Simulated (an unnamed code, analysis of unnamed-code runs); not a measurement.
Computed results, one entry a study.

**Spin states of V_Zn in Al2ZnS4 (Fd-3m)**

The cell holds 55 atoms: 16 Al, 7 Zn and 32 S. Its edges and angles: a = 9.974 Å, b = 9.974 Å, c = 9.974 Å, α = 90.0°, β = 90.0°, γ = 90.0°. It derives from Al2ZnS4 (space group Fd-3m). Nearest the centre at fractional (0.750, 0.750, 0.250): S27 at 2.34 Å, S35 at 2.35 Å, S51 at 2.35 Å, S55 at 2.36 Å, Al10 at 4.10 Å, Al14 at 4.10 Å, Al8 at 4.10 Å, Al3 at 4.11 Å.

- method: plane-wave PAW DFT, PBEsol; single point of a defect supercell from a chosen pattern of moments, total moment held; PAW set soft_1 (and 1 further level or step)
- program: the unnamed code and analysis of the unnamed code runs 0.2.0
- settings of one run: cutoff 420 eV, 1×1×1 k-mesh, smearing width 0.01 eV, host energy dense -1125.3 eV/atom, host miss at planned k 0.0373588 eV/atom, planned k 1x1x1 Gamma-centred, pattern (1, 1, 1, 1), neighbours (26, 34, 50, 54), PAW set soft 1, cell from the host's, relaxed in a run of its own
- cost: 8 runs, 3.3 min in all on 4 threads of Arm Neoverse V2, shared host (the runs of this entry)
- notes: In doubt: warnings of the run leave room for a lower electronic state (unnamed code), so energies may not be the lowest and differences between runs may mislead. The run is spin-polarised, with a total moment of 4.00 μB a cell (absolute 4.02). One k-point samples the zone, so gaps and level spacings can miss the band edges. What this leaves open: sampling at the zone centre alone can move energies of charged and open-shell states by tenths of an eV or more in cells of this size; PBEsol makes the gap too small and tends to spread out bound carriers.
- lowest total moment (PBEsol): 2 μB
- next total moment (PBEsol): 0 μB, 0.011 eV higher

Under PBEsol the 8 starts end in 4 distinct energies; a total of 2 μB lies lowest, 0.011 eV under 0 μB. A zero total with opposed moments is a broken-symmetry state, not a pure singlet. In the lowest state the spheres of these neighbours hold 0.52 of the 2 μB, so most of the spin lies outside them or farther off.

[Hosts, paths, dates, database ids (printed as entryN), source tags and the programs' standing remarks are cut or masked in the printed files.]
